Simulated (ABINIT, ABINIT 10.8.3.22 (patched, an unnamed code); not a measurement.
**LiHF2 (C2/m): G0W0 with ABINIT, start to end**

Wanted: ground state, empty states, screening and self-energy for LiHF2 (C2/m).

Main program and level: ABINIT 10.8.3.22 (patched build); PBEsol and many-body steps on it, plane waves.

**1. Set-up**

It takes space group C2/m (No. 12, monoclinic). The conventional cell has a = 5.095 Å, b = 3.070 Å, c = 4.903 Å, α = 90.00°, β = 121.02°, γ = 90.00°. Nearest to Li lie 6 F at 2.00 to 2.04 Å. Nearest to H lie 2 F at 1.14 Å. Nearest to F lie 1 H at 1.14 Å and 3 Li at 2.00 to 2.04 Å. Farther neighbours and most contacts between anions are not listed.

The cell and positions are those that the Materials Project relaxed with its own functionals (PBE, PBE+U or r2SCAN), kept fixed.

**2. Ground state**

This step: ABINIT 10.8.3.22 (patched build); DFT, PBEsol, plane waves, norm-conserving pseudopotentials.

The ground-state density comes first.

File run.abi:

```
acell 3*1.0 Angstrom
rprim 
  2.547496000000 -1.534899000000 0.000000000000
  2.547496000000 1.534899000000 0.000000000000
  -2.526944000000 -0.000000000000 4.201520000000
ntypat 3
znucl 3 1 9
natom 4
typat 1 2 3 3
xred 
  0.000000000000 0.000000000000 0.000000000000
  0.000000000000 0.000000000000 0.500000000000
  0.209803000000 0.209803000000 0.750702000000
  0.790197000000 0.790197000000 0.249298000000
pp_dirpath "pseudos"
pseudos "Li.upf, H.upf, F.upf"
ecut 36
ngkpt 8 8 6
nshiftk 1
shiftk 0 0 0
kptopt 1
chksymbreak 0
nband 15
occopt 1
tolvrs 1e-10
nstep 60
prtwf 0
optforces 0
optstress 0
indata_prefix "in"
outdata_prefix "out"
tmpdata_prefix "tmp"
```

The run is started by

```
$ abinit run.abi > log
```

Numbers of over 12 decimals in the logs are rounded to 6 here.

The program printed:

```text
.Version 10.8.3.22 of ABINIT. v10.8.2 released Aug 2026.

 Symmetries : space group C2/m (# 12); Bravais mC (1-face-center monocl.)
================================================================================
 Values of the parameters that define the memory need of the present run
     intxc =       0    ionmov =       0      iscf =       7    lmnmax =       5
     lnmax =       5     mgfft =      54  mpssoang =       3    mqgrid =    3001
     natom =       4  nloc_mem =       1    nspden =       1   nspinor =       1
    nsppol =       1      nsym =       4    n1xccc =    2501    ntypat =       3
    occopt =       1   xclevel =       2
-    mband =          15        mffmem =           1         mkmem =         114
       mpw =        2308          nfft =       55296          nkpt =         114
================================================================================
  Rough estimation (10% accuracy) of disk space for files :
================================================================================

--------------------------------------------------------------------------------
------------- Echo of variables that govern the present computation ------------
--------------------------------------------------------------------------------
 -outvars: echo values of preprocessed input variables --------
            acell      1.8897261259E+00  1.8897261259E+00  1.8897261259E+00 Bohr

      chksymbreak           0
             ecut      3.60000000E+01 Hartree
-          fftalg         112

              ixc     -116133
              kpt      0.00000000E+00  0.00000000E+00  0.00000000E+00
                       1.25000000E-01  0.00000000E+00  0.00000000E+00
                       2.50000000E-01  0.00000000E+00  0.00000000E+00
                       3.75000000E-01  0.00000000E+00  0.00000000E+00
                       5.00000000E-01  0.00000000E+00  0.00000000E+00
                       1.25000000E-01  1.25000000E-01  0.00000000E+00
                       2.50000000E-01  1.25000000E-01  0.00000000E+00
                       3.75000000E-01  1.25000000E-01  0.00000000E+00
                       5.00000000E-01  1.25000000E-01  0.00000000E+00
   [... 39 further rows ...]
                      -3.75000000E-01  5.00000000E-01  1.66666667E-01
                      -2.50000000E-01  5.00000000E-01  1.66666667E-01
                       outvar_i_n : Printing only first  50 k-points.
         kptrlatt        8    0    0      0    8    0      0    0    6
          kptrlen      4.49628416E+01
P           mkmem         114
            natom           4
            nband          15
            ngfft          32      32      54
             nkpt         114
            nstep          60
             nsym           4
           ntypat           3
              occ      2.000000  2.000000  2.000000  2.000000  2.000000  2.000000
                       2.000000  2.000000  2.000000  0.000000  0.000000  0.000000
[...]
optforces           0
        optstress           0
            prtwf           0
            rprim      2.5474960000E+00 -1.5348990000E+00  0.0000000000E+00
[...]
spgroup          12

           tolvrs      1.00000000E-10

             xred      0.0000000000E+00  0.0000000000E+00  0.0000000000E+00
[...]
znucl        3.00000    1.00000    9.00000

================================================================================

 chkinp: Checking input parameters for consistency.

================================================================================
== DATASET  1 ==================================================================
-   mpi_nproc: 1, omp_nthreads: -1 (-1 if OMP is not activated)

--- !DatasetInfo
iteration_state: {dtset: 1, }
dimensions: {natom: 4, nkpt: 114, mband: 15, nsppol: 1, nspinor: 1, nspden: 1, mpw: 2308, }
cutoff_energies: {ecut:  36.0, pawecutdg:  -1.0, }
electrons: {nelect:   1.80000000E+01, charge:   0.00000000E+00, occopt:   1.00000000E+00, tsmear:   1.00000000E-02, }

 Real(R)+Recip(G) space primitive vectors, cartesian coordinates (Bohr,Bohr^-1):
 R(1)=  4.8140697 -2.9005387  0.0000000  G(1)=  0.1038622 -0.1723818  0.0624664
 R(2)=  4.8140697  2.9005387  0.0000000  G(2)=  0.1038622  0.1723818  0.0624664
 R(3)= -4.7752321  0.0000000  7.9397221  G(3)=  0.0000000  0.0000000  0.1259490
 Unit cell volume ucvol=  2.2173096E+02 bohr^3
 Angles (23,13,12)=  1.16197186E+02  1.16197186E+02  6.21390048E+01 degrees

 getcut: wavevector=  0.0000  0.0000  0.0000  ngfft=  32  32  54
         ecut(hartree)=     36.000   => boxcut(ratio)=   2.10945

--- Pseudopotential description ------------------------------------------------
- Li Generated using ONCVPSP code by D. R. Hamann
-  3.00000   3.00000  180301                  znucl, zion, pspdat
12 -116133 1 -1 1944                          pspcod,pspxc,lmax,lloc,mmax
     nproj     2     2     0
  pspatm : epsatm=    2.60875052
         --- l  ekb(1:nproj) -->
[...]
pspatm: atomic psp has been read  and splines computed

- H Generated using ONCVPSP code by D. R. Hamann
-  1.00000   1.00000  180301                  znucl, zion, pspdat
12 -116133 1 -1 1180                          pspcod,pspxc,lmax,lloc,mmax
     nproj     2     1     0
  pspatm : epsatm=    0.35585368
         --- l  ekb(1:nproj) -->
[...]
1   -0.494138
 pspatm: atomic psp has been read  and splines computed

- F Generated using ONCVPSP code by D. R. Hamann
-  9.00000   7.00000  180301                  znucl, zion, pspdat
12 -116133 2 -1 832                           pspcod,pspxc,lmax,lloc,mmax
     nproj     2     2     1
  pspatm : epsatm=    4.89824381
         --- l  ekb(1:nproj) -->
[...]
2   -2.394754
 pspatm: atomic psp has been read  and splines computed

   2.29699653E+02                                ecore*ucvol(ha*bohr**3)
--------------------------------------------------------------------------------

_setup2: Arith. and geom. avg. npw (full set) are    2287.674    2287.660

================================================================================

--- !BeginCycle
iteration_state: {dtset: 1, }
solver: {iscf: 7, nstep: 60, nline: 4, wfoptalg: 0, }
tolerances: {tolvrs: 1.00E-10, }

     iter   Etot(hartree)      deltaE(h)  residm     vres2
 ETOT  1  -56.940342697907    -5.694E+01 7.718E-02 1.915E+02
 ETOT  2  -56.975742208849    -3.540E-02 2.588E-02 1.155E+02
 ETOT  3  -57.019963647221    -4.422E-02 3.500E-03 2.977E+00
 ETOT  4  -57.020605962094    -6.423E-04 9.599E-04 1.286E-01
 ETOT  5  -57.020611170243    -5.208E-06 1.125E-04 6.626E-03
 ETOT  6  -57.020611460290    -2.900E-07 2.089E-04 2.325E-04
 ETOT  7  -57.020611475962    -1.567E-08 2.552E-05 6.574E-06
 ETOT  8  -57.020611476808    -8.456E-10 4.575E-05 1.192E-07
 ETOT  9  -57.020611476812    -3.901E-12 5.097E-06 4.513E-09
 ETOT 10  -57.020611476812    -6.679E-13 9.322E-06 4.072E-11

 At SCF step   10       vres2   =  4.07E-11 < tolvrs=  1.00E-10 =>converged.

--- !ResultsGS
iteration_state: {dtset: 1, }
comment   : Summary of ground state results
lattice_vectors:
- [  4.8140697,  -2.9005387,   0.0000000, ]
- [  4.8140697,   2.9005387,   0.0000000, ]
- [ -4.7752321,  -0.0000000,   7.9397221, ]
lattice_lengths: [   5.62036,    5.62036,    9.26510, ]
lattice_angles: [116.197, 116.197,  62.139, ] # degrees, (23, 13, 12)
lattice_volume:   2.2173096E+02
convergence: {deltae: -6.679E-13, res2:  4.072E-11, residm:  9.322E-06, diffor:  0.000E+00, }
etotal    :  -5.70206115E+01
entropy   :   0.00000000E+00
fermie    :  -9.54477673E-02
cartesian_stress_tensor: null
pressure_GPa: null
xred      :
- [  0.0000E+00,   0.0000E+00,   0.0000E+00, Li]
- [ -1.8873E-18,  -1.8873E-18,   5.0000E-01,  H]
- [  2.0980E-01,   2.0980E-01,   7.5070E-01,  F]
- [  7.9020E-01,   7.9020E-01,   2.4930E-01,  F]
cartesian_forces: null
force_length_stats: {min: null, max: null, mean: null, }

 Integrated electronic density in atomic spheres:
 ------------------------------------------------
 Atom  Sphere_radius  Integrated_density
[...]
4        2.00000          7.13882862
================================================================================

 ----iterations are completed or convergence reached----

 Mean square residual over all n,k,spin=   58.081E-10; max=  93.220E-07
 reduced coordinates (array xred) for    4 atoms
       0.000000000000      0.000000000000      0.000000000000
      -0.000000000000     -0.000000000000      0.500000000000
       0.209803000000      0.209803000000      0.750702000000
       0.790197000000      0.790197000000      0.249298000000
 rms dE/dt=  0.0000E+00; max dE/dt=  0.0000E+00; dE/dt below (all hartree)
    1       0.000000000000      0.000000000000      0.000000000000
    2       0.000000000000      0.000000000000      0.000000000000
    3       0.000000000000      0.000000000000      0.000000000000
    4       0.000000000000      0.000000000000      0.000000000000

 cartesian coordinates (angstrom) at end:
    1      0.000000     0.000000     0.000000
    2     -1.263472    -0.000000     2.100760
    3     -0.828037    -0.000000     3.154089
    4      3.396085     0.000000     1.047431
 length scales=  1.889726125908  1.889726125908  1.889726125908 bohr
              =  1.000000000000  1.000000000000  1.000000000000 angstroms
 prteigrs : about to open file out_EIG
 Fermi (or HOMO) energy (hartree) =  -0.09545   Average Vxc (hartree)=  -0.34672
 Eigenvalues (hartree) for nkpt= 114  k points:
 kpt#   1, nband= 15, wtk=  0.00260, kpt=  0.0000  0.0000  0.0000 (reduced coord)
  -1.56146   -0.85973   -0.80305   -0.29430   -0.10859   -0.10728   -0.10442   -0.10324
  -0.10010    0.21342    0.37287    0.55164    0.60248    0.60363    0.63679
 prteigrs : prtvol=0 or 1, do not print more k-points.

--- !EnergyTerms
iteration_state     : {dtset: 1, }
comment             : Components of total free energy in Hartree
kinetic             :  3.81129825162846E+01
hartree             :  1.73052788317703E+01
xc                  : -1.28922123458202E+01
Ewald energy        : -3.45370259623522E+01
psp_core            :  1.03593854325274E+00
local_psp           : -5.61734467060139E+01
non_local_psp       : -9.87212635393371E+00
total_energy        : -5.70206114768124E+01
total_energy_eV     : -1.55160988287756E+03
band_energy         : -8.27201961937182E+00

== END DATASET(S) ==============================================================
================================================================================

 -outvars: echo values of variables after computation  --------
           etotal     -5.7020611477E+01
            nband          15
             nkpt         114
          spgroup          12
 [... the other variables as echoed above ...]

 Calculation completed.
```

Elapsed: 96 s, on 1 MPI rank of Arm Neoverse V2, shared host; peak memory 0.12 GiB.

This step gave:

- total energy: -1551.6099 eV
- gap: 8.405 eV
- k of the valence top: 0.125, 0.125, 0.3333
- k of the conduction bottom: 0, 0, 0
- least direct gap: 8.531 eV

The gap is indirect, with the least direct gap 0.13 eV higher.

(Part 1 of 3 ends here.)

[Paths, hosts, dates, memory and timing lines, banners, echoed tables and standing remarks are left out of the program output.]

[Logs are printed without paths, hosts, clocks, repeated set-up lines and the standing remarks that a program may print on its own settings, such as how far it seeks lower states.]

[Runs of the session that timed out or met a known fault of the program may be left out.]

[Hosts, paths, dates, database ids (printed as entryN), source tags and the programs' standing remarks are cut or masked in the printed files.]

[G0W0 gaps are taken among the corrected bands and points alone; a level outside them can change the order at an edge.]

[Where the unnamed code stands beside ABINIT at settings called matched, ABINIT's density can come from a denser mesh and the files from another edition; pairs whose starting gaps differed by over 0.03 eV were left out, so agreement reads better than it is.]
